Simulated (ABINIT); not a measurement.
Planning a run of ABINIT 10.8.3 on KIO3 (R3c). The input:

```
acell 3*1.0 Angstrom
rprim 
  3.140576631896 1.813212763813 5.136469555108
  -3.140576631896 1.813212763813 5.136469555108
  0.000000000000 -3.626425527694 5.136469555084
ntypat 3
znucl 19 53 8
natom 10
typat 1 1 2 2 3 3 3 3 3 3
xred 
  0.245790140000 0.245790140000 0.245790140000
  0.745790140000 0.745790140000 0.745790140000
  0.995903270000 0.995903270000 0.995903270000
  0.495903270000 0.495903270000 0.495903270000
  0.227187760000 0.740064830000 0.853433150000
  0.853433150000 0.227187760000 0.740064830000
  0.740064830000 0.853433150000 0.227187760000
  0.727187760000 0.353433150000 0.240064830000
  0.240064830000 0.727187760000 0.353433150000
  0.353433150000 0.240064830000 0.727187760000
pp_dirpath "pseudos"
pseudos "K.upf, I.upf, O.upf"
ecut 36
iscf -2
irdden 1
kptopt 0
nkpt 31
kpt 
  0.00000000 0.00000000 0.00000000
  0.12500000 0.12500000 0.12500000
  0.25000000 0.25000000 0.25000000
  0.37500000 0.37500000 0.37500000
  0.50000000 0.50000000 0.50000000
  0.56256427 0.43743573 0.50000000
  0.62512854 0.37487146 0.50000000
  0.68769282 0.31230718 0.50000000
  0.75025709 0.24974291 0.50000000
  0.50000000 -0.24974291 0.24974291
  0.50000000 -0.18730718 0.18730718
  0.50000000 -0.12487146 0.12487146
  0.50000000 -0.06243573 0.06243573
  0.50000000 0.00000000 0.00000000
  0.37500000 0.00000000 0.00000000
  0.25000000 0.00000000 0.00000000
  0.12500000 0.00000000 0.00000000
  0.00000000 0.00000000 0.00000000
  0.09371786 -0.09371786 0.00000000
  0.18743572 -0.18743572 0.00000000
  0.28115359 -0.28115359 0.00000000
  0.37487145 -0.37487145 0.00000000
  0.62512855 0.00000000 0.37487145
  0.59384641 0.00000000 0.40615359
  0.56256427 0.00000000 0.43743572
  0.53128214 0.00000000 0.46871786
  0.50000000 0.00000000 0.50000000
  0.37500000 0.00000000 0.37500000
  0.25000000 0.00000000 0.25000000
  0.12500000 0.00000000 0.12500000
  0.00000000 0.00000000 0.00000000
istwfk *1
nband 41
nbdbuf 2
tolwfr 1e-08
nstep 40
prtwf 0
prtvol 0
indata_prefix "in"
outdata_prefix "out"
tmpdata_prefix "tmp"
```

```sh
OMP_NUM_THREADS=1 mpirun -n 8 abinit run.abi > log
```

**Question.** Estimate wall time and host memory on 8 MPI ranks of Arm Neoverse N1, shared host.

It took 2.7 min; on shared hardware allow 82 s to 5.4 min. Peak host memory was 1.0 GiB.

[Paths, hosts, dates, memory and timing lines, banners, echoed tables and standing remarks are left out of the program output.]

[Logs are printed without paths, hosts, clocks, repeated set-up lines and the standing remarks that a program may print on its own settings, such as how far it seeks lower states.]

[Runs of the session that timed out or met a known fault of the program may be left out.]

[Hosts, paths, dates, database ids (printed as entryN), source tags and the programs' standing remarks are cut or masked in the printed files.]

[G0W0 gaps are taken among the corrected bands and points alone; a level outside them can change the order at an edge.]

[Where the unnamed code stands beside ABINIT at settings called matched, ABINIT's density can come from a denser mesh and the files from another edition; pairs whose starting gaps differed by over 0.03 eV were left out, so agreement reads better than it is.]
